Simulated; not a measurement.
Planning a run of the program on InAgTe2 (I-42d). The input:

```yaml
crystal:
  lattice:
    - [-3.2336, 3.2336, 6.31655]
    - [3.2336, -3.2336, 6.31655]
    - [3.2336, 3.2336, -6.31655]
  atoms:
    - { symbol: In, position: [0.5, 0.5, 0.0] }
    - { symbol: In, position: [0.25, 0.75, 0.5] }
    - { symbol: Ag, position: [0.0, 0.0, 0.0] }
    - { symbol: Ag, position: [0.75, 0.25, 0.5] }
    - { symbol: Te, position: [0.375, 0.3681084196, 0.4931084196] }
    - { symbol: Te, position: [0.6318915804, 0.125, 1.0068915804] }
    - { symbol: Te, position: [0.875, 0.8818915804, 0.5068915804] }
    - { symbol: Te, position: [0.1181084196, 0.625, -0.0068915804] }
kpoints:
  mp_grid: { grid: [4, 4, 4] }
  band_path:
    path:
      - [0.0, 0.0, 0.0]
      - [0.0, 0.0, 0.5]
      - [0.25, 0.25, 0.25]
      - [0.0, 0.5, 0.0]
      - [0.5, 0.5, -0.5]
      - [0.31551681, 0.68448319, -0.31551681]
      - [-0.31551681, 0.31551681, 0.31551681]
      - [-0.13103361, 0.13103361, 0.5]
    npoints: 1
hamiltonian:
  xc: hse06
scf:
  occupations: { method: fermi_dirac, width: 0.02 }
  n_extra_bands: 12
magnetization:
  noncollinear: true
  spin_orbit: true
output:
  eigenvalues: true
```

```sh
dft run input.yaml --threads 24 --pin off --max-ram 82944MiB --backend cuda --events-out ev --progress --plain --runs-dir out --devices 1 --max-vram 78GiB
```

Estimate wall time and host memory on 1 × NVIDIA GB200 (shared by 2 runs) with 24 threads of Arm Neoverse V2, shared host.

It took 74 s; on shared hardware allow 37 s to 2.5 min. Peak host memory was 6.0 GiB. The sizes that set the cost: 5149 plane waves a state, 13 irreducible k points and 23 SCF cycles.

Exact exchange couples every pair of k points and filled bands, so it costs far more than a semilocal run.

[Paths, hosts, dates, memory and timing lines, banners, echoed tables and standing remarks are left out of the program output.]

[Logs are printed without paths, hosts, clocks, repeated set-up lines and the standing remarks that a program may print on its own settings, such as how far it seeks lower states.]

[Runs of the session that timed out or met a known fault of the program may be left out.]

[Cells called generated may have been cut or substituted from an entry of the Crystallography Open Database or the Materials Project.]

[Hosts, paths, dates, database ids (printed as entryN), source tags and the programs' standing remarks are cut or masked in the printed files.]
